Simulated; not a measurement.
# CaMn2P2: parallel and opposed starts

Aim: find out whether CaMn2P2 carries moments, and which collinear order costs least.

Method: PBEsol; plane-wave spin-polarised DFT, collinear, default PAW files, self-consistent single point.

## Step 1: The structure

Symmetry: P-3m1, No. 164, trigonal system. Conventional cell: a = 3.795 Å, b = 3.795 Å, c = 6.782 Å, α = 90.00°, β = 90.00°, γ = 120.00°. Nearest to Ca lie 6 P at 2.91 Å. Mn has 4 P at 2.27 to 2.30 Å nearest. Nearest to P lie 4 Mn at 2.27 to 2.30 Å and 3 Ca at 2.91 Å. Farther neighbours are not listed.

As a file:

```cif
data_structure
_symmetry_space_group_name_H-M 'P-3m1'
_symmetry_Int_Tables_number 164
_cell_length_a 3.7946
_cell_length_b 3.7946
_cell_length_c 6.7817
_cell_angle_alpha 90.000
_cell_angle_beta 90.000
_cell_angle_gamma 120.000
_cell_volume 84.57
loop_
_atom_site_label
_atom_site_type_symbol
_atom_site_symmetry_multiplicity
_atom_site_Wyckoff_symbol
_atom_site_fract_x
_atom_site_fract_y
_atom_site_fract_z
_atom_site_occupancy
Ca1 Ca 1 a 0.00000 0.00000 0.00000 1
Mn1 Mn 2 d 0.33333 0.66667 0.61665 1
P1 P 2 d 0.66667 0.33333 0.71801 1
```

## Step 2: Run 1 (ferro ++)

The first start has every moment pointing the same way.

The input, input.yaml:

```yaml
crystal:
  lattice:
    - [3.7945547274, 0.0, 0.0]
    - [-1.8972773637, 3.28618079, 0.0]
    - [0.0, 0.0, 6.781744]
  atoms:
    - { symbol: Ca, position: [0.0, 0.0, 0.0] }
    - { symbol: Mn, position: [0.33333333, 0.66666667, 0.61665], spin: 3.5 }
    - { symbol: Mn, position: [0.66666667, 0.33333333, 0.38335], spin: 3.5 }
    - { symbol: P, position: [0.66666667, 0.33333333, 0.718005] }
    - { symbol: P, position: [0.33333333, 0.66666667, 0.281995] }
magnetization:
  spin_polarized: true
kpoints:
  mp_grid: { grid: [10, 10, 6] }
hamiltonian:
  xc: pbesol
scf:
  occupations: { method: fermi_dirac, width: 0.05 }
  lower_state_search: "off"
checkpoint:
  write: ground.run
  compress: false
  write_wavefunctions: false
  write_every: 100000
```

Command:

```console
dft run input.yaml --threads 4 --pin off --max-ram 8192MiB --backend cpu --events-out ev --progress --plain --runs-dir out
```

Numbers of over 12 decimals in the logs are rounded to 6 here.

Log:

```text
Engine: dft, x86_64-unknown-linux-gnu
Pseudopotentials: kind: paw
Pseudopotential: Ca, paw, valence charge 10, recommended cutoff 420 eV (normal), Ca.paw
Pseudopotential: Mn, paw, valence charge 15, recommended cutoff 420 eV (normal), Mn.paw
Pseudopotential: P, paw, valence charge 5, recommended cutoff 420 eV (normal), P.paw
Functional definition: PBEsol
  exchange = pbesol_x
  correlation = pbesol_c
Crystal: 5 atoms, lattice volume = 84.566 Å³
Basis set: ecut = 420 eV, 1643 PW (Γ)
Bands: 35, of which v1, the nominal top of the filled ones, is band 25 counted from 1 (24 counted from 0)
Symmetry: 12 space group operations
Space group: P-3m1 (ITA 164), of the structure as read, at distance tolerance 4.4e-5 Å
Magnetic group: BNS 164.85 (UNI 1315), of the structure as read, at distance tolerance 4.4e-5 Å
k-points: 72 of 600
Non-local potential: Ca, projectors of the file, l = 0: 3, l = 1: 2, l = 2: 2
Non-local potential: Mn, projectors of the file, l = 0: 3, l = 1: 2, l = 2: 3, l = 3: 1
Non-local potential: P, projectors of the file, l = 0: 2, l = 1: 2, l = 2: 2
PAW form: soft (Blöchl's): semilocal exchange-correlation on the pseudo side does not see the compensation charge
PAW frozen core: Ca, regenerated for the run's functional, and the local potential with it (the file was generated under x = pbe(κ = 0.804, μ = 0.219515), c = pbe(β = 0.066725))
PAW frozen core: Mn, regenerated for the run's functional, and the local potential with it (the file was generated under x = pbe(κ = 0.804, μ = 0.219515), c = pbe(β = 0.066725))
PAW frozen core: P, regenerated for the run's functional, and the local potential with it (the file was generated under x = pbe(κ = 0.804, μ = 0.219515), c = pbe(β = 0.066725))
PAW one-centre angular grid: Ca, 110 points (default); XC on 64 Gauss nodes
PAW one-centre angular grid: Mn, 590 points (default); XC on 64 Gauss nodes
PAW one-centre angular grid: P, 110 points (default); XC on 64 Gauss nodes
Initial density: superposition of atomic densities (chi_scale 0.1, normalization cell, long waves kept (reshape's long-wave potential 0.13 eV rms))
Starting moments: Σ|m| = 7 μB on 2 of 5 sites
Initial wavefunctions: pseudopotential atomic-orbital guess
Functional: x = pbesol(κ = 0.804, μ = 0.123457), c = pbesol(β = 0.046)
SCF iter   1: F=—  HF=-11015.051659 eV  |F-HF|=—  |Δ(HF+E_count)|=         —  Δρ=4.84e-2 (↑4.84e-2 ↓3.78e-2)  dr2=2.97e0  dr2_m=1.12e0  M=5.005 μB ∫|m|=5.676 μB  β_m=0.30  ethr=3.10e-3  ⟨swp⟩=9.8  Hψ=26979  notcnv=0
preconditioner: auto → Kerker (q_TF=auto, 2.500 Å⁻¹)  [metal: Δε(μ)=0.005 eV  Ē_g=6.496 eV  σ=0.050 eV  W_gap=0.02  n_scr=22 (ndim 8)  ℏωp=20.6 eV  f_vac=0.000  D(μ)=3.84/eV (n_scr^D=36)]
spin=Collinear: Kerker preconditioning applied to the charge; magnetization (m = ρ↑ − ρ↓) channel mixes plain (no charge-response kernel on spin).
SCF iter   2: F=—  HF=-11014.754727 eV  |F-HF|=—  |Δ(HF+E_count)|=   2.97e-1  Δρ=4.24e-2 (↑3.73e-2 ↓4.24e-2)  dr2=1.26e0  dr2_m=1.07e0  M=4.972 μB ∫|m|=5.669 μB  β_m=0.30  ethr=3.10e-3  ⟨swp⟩=2.3  Hψ=7247  notcnv=0  defer=346
Mixer restart at iter 2: flushing history
spin-set hold released at iteration 2 (the charge has settled, or the pull on large starting moments outlasts its swing): the magnetisation degrees of freedom join the quasi-Newton model from the next iteration; the mixer history was flushed
SCF iter   3: F=—  HF=-11014.747442 eV  |F-HF|=—  |Δ(HF+E_count)|=   7.28e-3  Δρ=3.46e-2 (↑3.25e-2 ↓3.46e-2)  dr2=7.37e-1  dr2_m=7.80e-1  M=4.785 μB ∫|m|=5.471 μB  β_m=0.47  ethr=2.52e-3  ⟨swp⟩=2.1  Hψ=5713  notcnv=0  defer=346
SCF iter   4: F=—  HF=-11014.838576 eV  |F-HF|=—  |Δ(HF+E_count)|=   9.11e-2  Δρ=1.69e-2 (↑6.32e-3 ↓1.69e-2)  dr2=1.70e-1  dr2_m=9.41e-2  M=4.199 μB ∫|m|=4.831 μB  β_m=0.60  ethr=1.47e-3  ⟨swp⟩=3.9  Hψ=8528  notcnv=0  defer=350
SCF iter   5: F=—  HF=-11014.861574 eV  |F-HF|=—  |Δ(HF+E_count)|=   2.30e-2  Δρ=1.24e-2 (↑1.24e-2 ↓3.30e-3)  dr2=1.75e-1  dr2_m=2.13e-2  M=3.897 μB ∫|m|=4.454 μB  β_m=0.56  ethr=3.40e-4  ⟨swp⟩=3.7  Hψ=10061  notcnv=0  defer=364
SCF iter   6: F=—  HF=-11014.849008 eV  |F-HF|=—  |Δ(HF+E_count)|=   1.26e-2  Δρ=2.35e-3 (↑2.35e-3 ↓2.05e-3)  dr2=3.77e-3  dr2_m=2.12e-3  M=3.830 μB ∫|m|=4.360 μB  β_m=0.78  ethr=3.40e-4  ⟨swp⟩=2.6  Hψ=6798  notcnv=0  defer=370
SCF iter   7: F=—  HF=-11014.851494 eV  |F-HF|=—  |Δ(HF+E_count)|=   2.49e-3  Δρ=8.69e-4 (↑8.69e-4 ↓5.77e-4)  dr2=1.50e-3  dr2_m=8.39e-5  M=3.786 μB ∫|m|=4.284 μB  β_m=0.84  ethr=7.55e-6  ⟨swp⟩=2.0  Hψ=7594  notcnv=0  defer=370
SCF iter   8: F=—  HF=-11014.851481 eV  |F-HF|=—  |Δ(HF+E_count)|=   1.30e-5  Δρ=2.50e-4 (↑1.35e-4 ↓2.50e-4)  dr2=7.06e-5  dr2_m=1.22e-5  M=3.778 μB ∫|m|=4.275 μB  β_m=0.92  ethr=3.01e-6  ⟨swp⟩=2.0  Hψ=5568  notcnv=0  defer=370
SCF iter   9: F=—  HF=-11014.851483 eV  |F-HF|=—  |Δ(HF+E_count)|=   1.89e-6  Δρ=8.49e-5 (↑8.49e-5 ↓5.42e-5)  dr2=1.35e-5  dr2_m=4.41e-7  M=3.772 μB ∫|m|=4.268 μB  β_m=0.96  ethr=1.41e-7  ⟨swp⟩=2.3  Hψ=7240  notcnv=0  defer=370
SCF iter  10: F=—  HF=-11014.851482 eV  |F-HF|=—  |Δ(HF+E_count)|=   5.32e-7  Δρ=4.67e-5 (↑4.67e-5 ↓3.39e-5)  dr2=6.80e-6  dr2_m=3.80e-8  M=3.772 μB ∫|m|=4.268 μB  β_m=0.98  ethr=2.69e-8  ⟨swp⟩=2.2  Hψ=6917  notcnv=0  defer=370
SCF iter  11: F=—  HF=-11014.851482 eV  |F-HF|=—  |Δ(HF+E_count)|=   3.66e-7  Δρ=2.15e-5 (↑2.15e-5 ↓1.44e-5)  dr2=1.47e-6  dr2_m=1.26e-8  M=3.772 μB ∫|m|=4.268 μB  β_m=0.88  ethr=1.36e-8  ⟨swp⟩=1.0  Hψ=4674  notcnv=0  defer=370
iter 12 met the thresholds in force, and the SCF goes on: an eigenvalue changes by 0.68 meV, over its tolerance of 0.50 meV (output.eigenvalues, Limitations)
SCF iter  12: F=-11014.851482 eV  HF=-11014.851482 eV  |F-HF|=2.45e-8  |Δ(HF+E_count)|=   1.40e-7  Δρ=2.82e-6 (↑2.82e-6 ↓1.81e-6)  dr2=2.72e-8  dr2_m=6.88e-10  M=3.772 μB ∫|m|=4.268 μB  β_m=0.88  ethr=2.00e-10  ⟨swp⟩=2.0  Hψ=13036  notcnv=0
SCF iter  13: F=-11014.851482 eV  HF=-11014.851482 eV  |F-HF|=1.52e-9  |Δ(HF+E_count)|=   1.73e-9  Δρ=5.87e-7 (↑5.87e-7 ↓4.11e-7)  dr2=1.97e-9  dr2_m=4.62e-11  M=3.772 μB ∫|m|=4.268 μB  ethr=5.44e-11  ⟨swp⟩=1.0  Hψ=11184  notcnv=0
SCF 1 converged in 13 iterations: F = -11014.851482 eV  dr2 = 1.97e-9
  greatest PAW one-centre occupation: 1.001 electrons in one spin orbital (limit 2), on the Mn atom at site 2 (counted from 0), in its partial waves of l = 1
SCF converged after 13 iterations
an eigenvalue changed by more than its tolerance at an iteration that met the thresholds in force, so the SCF went on 1 time: the last check found none over its tolerance
Magnetization: 3.7719 μB (26.8859 up, 23.1141 down)
Absolute magnetization: 4.2701 μB (∫|ρ↑−ρ↓|, with the PAW one-centre terms)
Spin contamination: 0.1255 ħ² per cell (⟨S²⟩ above its minimum at these occupations)
Per-site moments (μB) at R_I (Å): [(-0.00438601, 1.199580), (1.814544, 0.936187122057), (1.814544, 0.936187), (-0.074407, 0.936187), (-0.074407, 0.936187122057)]
Free energy (F): -11014.851482 eV
Harris-Foulkes:  -11014.851482 eV  (|F-HF|=1.52e-9)
Internal energy: -11014.824941 eV  (E = F + TS)
E sigma→0 (E₀):  -11014.838212 eV
Entropy (-TS):   -0.026540 eV (-5.308 meV/atom)
Fermi energy:    10.926321 eV
--- Per-component energies (eV) ---
  E_band       = -648.699746
  E_kinetic    = 1038.083650
  E_local      = -6185.710370  (includes V_loc(G=0)·N_el)
  E_nonlocal   = 617.252963
  E_hartree    = 2572.346668
  E_xc         = -487.455249
  E_vxc        = -587.036221  (∫ρ·V_xc dr)
  E_paw        = -4485.856895  (= ΣΔE_a)
  E_vpaw       = -675.985661  (= ΣTr[D̂ρ^β])
  E_aug_tail   = -0.000020  (compensation charges beyond the density's cutoff)
  E_ewald      = -4084.035975
  E_core_change = 0.550287  (= ΣΔE_core)
  E_smearing   = -0.026540  (= −TS)
  E_closure    = -0.000000  (closes the sum)
  Σ components = -11014.851482   (vs F -11014.851482, Δ=0.00e0)
```

Wall time 13 s (4 threads of Intel Xeon Platinum 8488C (Sapphire Rapids), shared host); peak memory 0.69 GiB; 28 s of CPU time.

In the SCF lines HF is the Harris–Foulkes energy and dr2 the Hartree energy of the density residual, in eV; the loop may stop once dr2 is under the threshold and the program's other checks hold. Hψ counts applications of the Hamiltonian.

Site moment by atom:

```csv
atom,site moment (μB)
Ca1,0.00
Mn2,1.81
Mn3,1.81
P4,-0.07
P5,-0.07
```

The run ends ferromagnetic, with moments up to 1.81 μB.

## Step 3: Start 2: antiferro +−

Now an order with opposed moments, at the same cutoff and smearing.

Edit input.yaml of step 2 so:

```diff
@@ -8,3 +8,3 @@
     - { symbol: Mn, position: [0.33333333, 0.66666667, 0.61665], spin: 3.5 }
-    - { symbol: Mn, position: [0.66666667, 0.33333333, 0.38335], spin: 3.5 }
+    - { symbol: Mn, position: [0.66666667, 0.33333333, 0.38335], spin: -3.5 }
     - { symbol: P, position: [0.66666667, 0.33333333, 0.718005] }
```

Log:

```text
[...]
Crystal: 5 atoms, lattice volume = 84.566 Å³
Basis set: ecut = 420 eV, 1643 PW (Γ)
Bands: 35, of which v1, the nominal top of the filled ones, is band 25 counted from 1 (24 counted from 0)
Symmetry: 6 space group operations
[...]
k-points: 72 of 600 (time reversal used)
[...]
Starting moments: Σ|m| = 7 μB on 2 of 5 sites
Starting magnetic order: antiferromagnet; an inversion exchanges its spin sublattices: spin-degenerate at every k-point
[...]
SCF iter   1: F=—  HF=-11015.390514 eV  |F-HF|=—  |Δ(HF+E_count)|=         —  Δρ=2.97e-2 (↑2.97e-2 ↓2.97e-2)  dr2=3.00e0  dr2_m=3.40e-1  M=-0.000 μB ∫|m|=6.306 μB  β_m=0.30  ethr=3.10e-3  ⟨swp⟩=8.3  Hψ=26840  notcnv=0  defer=27
[...]
SCF iter  15: F=-11014.835770 eV  HF=-11014.835770 eV  |F-HF|=9.46e-11  |Δ(HF+E_count)|=   1.42e-9  Δρ=5.30e-7 (↑5.30e-7 ↓4.30e-7)  dr2=4.48e-10  dr2_m=1.06e-10  M=0.000 μB ∫|m|=5.366 μB  ethr=9.06e-11  ⟨swp⟩=1.0  Hψ=10378  notcnv=0
SCF 1 converged in 15 iterations: F = -11014.835770 eV  dr2 = 4.48e-10
[...]
SCF converged after 15 iterations
[...]
Magnetization: 0.0000 μB (25.0000 up, 25.0000 down)
Absolute magnetization: 5.3679 μB (∫|ρ↑−ρ↓|, with the PAW one-centre terms)
[...]
Per-site moments (μB) at R_I (Å): [(5.3479721512273615e-8, 1.199580), (2.268783, 0.936187122057), (-2.268769, 0.936187), (-0.021465, 0.936187), (0.021465, 0.936187122057)]
Free energy (F): -11014.835770 eV
[...]
Internal energy: -11014.798211 eV  (E = F + TS)
E sigma→0 (E₀):  -11014.816990 eV
Entropy (-TS):   -0.037559 eV (-7.512 meV/atom)
Fermi energy:    10.991545 eV
[...]
```

Elapsed: 13 s, on 4 threads; peak memory 0.69 GiB.

Site moment by atom:

```csv
atom,site moment (μB)
Ca1,0.00
Mn2,2.27
Mn3,-2.27
P4,-0.02
P5,0.02
```

The run ends antiferromagnetic, with moments up to 2.27 μB, 3.14 meV an atom above the first run in free energy.

## Step 4: Order 3, typed as antiferro q=(0,0,1/2) +−−+

Wavevectors q are in fractions of the reciprocal vectors of the first cell as typed.

This order needs a doubled cell of 10 atoms.

input.yaml, the sections that differ from step 3:

```yaml
crystal:
  lattice:
    - [3.7945547274, 0.0, 0.0]
    - [-1.8972773637, 3.28618079, 0.0]
    - [0.0, 0.0, 13.563488]
  atoms:
    - { symbol: Ca, position: [0.0, 0.0, 0.0] }
    - { symbol: Ca, position: [0.0, 0.0, 0.5] }
    - { symbol: Mn, position: [0.33333333, 0.66666667, 0.308325], spin: 3.5 }
    - { symbol: Mn, position: [0.33333333, 0.66666667, 0.808325], spin: -3.5 }
    - { symbol: Mn, position: [0.66666667, 0.33333333, 0.191675], spin: -3.5 }
    - { symbol: Mn, position: [0.66666667, 0.33333333, 0.691675], spin: 3.5 }
    - { symbol: P, position: [0.66666667, 0.33333333, 0.3590025] }
    - { symbol: P, position: [0.66666667, 0.33333333, 0.8590025] }
    - { symbol: P, position: [0.33333333, 0.66666667, 0.1409975] }
    - { symbol: P, position: [0.33333333, 0.66666667, 0.6409975] }
kpoints:
  mp_grid: { grid: [10, 10, 3] }
# magnetization, hamiltonian, scf, checkpoint: as in step 3
```

Log:

```text
[...]
Crystal: 10 atoms, lattice volume = 169.131 Å³
Basis set: ecut = 420 eV, 3321 PW (Γ)
Bands: 69, of which v1, the nominal top of the filled ones, is band 50 counted from 1 (49 counted from 0)
Symmetry: 12 space group operations
[...]
k-points: 36 of 300
[...]
Starting moments: Σ|m| = 14 μB on 4 of 10 sites
[...]
Free energy (F): -22029.633387 eV
[...]
Internal energy: -22029.559726 eV  (E = F + TS)
E sigma→0 (E₀):  -22029.596557 eV
Entropy (-TS):   -0.073661 eV (-7.366 meV/atom)
Fermi energy:    10.980998 eV
[...]
[key lines of the parts left out:]
SCF converged after 14 iterations
Magnetization: 0.0000 μB (50.0000 up, 50.0000 down)
```

The job ended after 6.8 s (4 threads; peak memory 1 GiB).

Site moment by atom:

```csv
atom,site moment (μB)
Ca1,0.01
Ca2,-0.01
Mn3,2.23
Mn4,-2.23
Mn5,-2.23
Mn6,2.23
P7,-0.02
P8,0.02
P9,0.02
P10,-0.02
```

The run ends antiferromagnetic, with moments up to 2.23 μB, 6.96 meV an atom above the first run in free energy.

## Step 5: Run 4 (antiferro q=(0,1/2,0) +−+−)

The density is converged from the given moments; the state reached depends on that start.

The cell is doubled to 10 atoms to hold this order.

This run holds the same structure in another cell (b 3.795 → 7.589 Å, c 13.563 → 6.782 Å).

input.yaml, the sections that differ from step 4:

```yaml
crystal:
  lattice:
    - [3.7945547274, 0.0, 0.0]
    - [-3.7945547274, 6.57236158, 0.0]
    - [0.0, 0.0, 6.781744]
  atoms:
    - { symbol: Ca, position: [0.0, 0.0, 0.0] }
    - { symbol: Ca, position: [0.0, 0.5, 0.0] }
    - { symbol: Mn, position: [0.33333333, 0.333333335, 0.61665], spin: 3.5 }
    - { symbol: Mn, position: [0.33333333, 0.833333335, 0.61665], spin: -3.5 }
    - { symbol: Mn, position: [0.66666667, 0.166666665, 0.38335], spin: 3.5 }
    - { symbol: Mn, position: [0.66666667, 0.666666665, 0.38335], spin: -3.5 }
    - { symbol: P, position: [0.66666667, 0.166666665, 0.718005] }
    - { symbol: P, position: [0.66666667, 0.666666665, 0.718005] }
    - { symbol: P, position: [0.33333333, 0.333333335, 0.281995] }
    - { symbol: P, position: [0.33333333, 0.833333335, 0.281995] }
kpoints:
  mp_grid: { grid: [10, 5, 6] }
# magnetization, hamiltonian, scf, checkpoint: as in step 4
```

Log:

```text
[...]
Crystal: 10 atoms, lattice volume = 169.131 Å³
Basis set: ecut = 420 eV, 3291 PW (Γ)
Bands: 69, of which v1, the nominal top of the filled ones, is band 50 counted from 1 (49 counted from 0)
Symmetry: 4 space group operations
[...]
k-points: 96 of 300
[...]
Starting moments: Σ|m| = 14 μB on 4 of 10 sites
[...]
Free energy (F): -22029.534632 eV
[...]
Internal energy: -22029.463303 eV  (E = F + TS)
E sigma→0 (E₀):  -22029.498967 eV
Entropy (-TS):   -0.071329 eV (-7.133 meV/atom)
Fermi energy:    10.900339 eV
[...]
[key lines of the parts left out:]
SCF converged after 14 iterations
Magnetization: 0.0000 μB (50.0000 up, 50.0000 down)
```

Wall time 17 s (4 threads); peak memory 1.6 GiB; 64 s of CPU time.

The run ends antiferromagnetic, with moments up to 1.93 μB, 16.8 meV an atom above the first run in free energy.

[end of part 1 of 2]

[Logs and program files are shortened in this print: banners, set-up blocks, solver, clock and traceback lines can be left out without a mark of their own.]

[Logs are printed without paths, hosts, clocks, repeated set-up lines and the standing remarks that a program may print on its own settings, such as how far it seeks lower states.]

[Hosts, paths, dates, database ids (printed as entryN), source tags and the programs' standing remarks are cut or masked in the printed files.]

[Where a cell is said to come from a database of computed structures, the database is the Materials Project.]
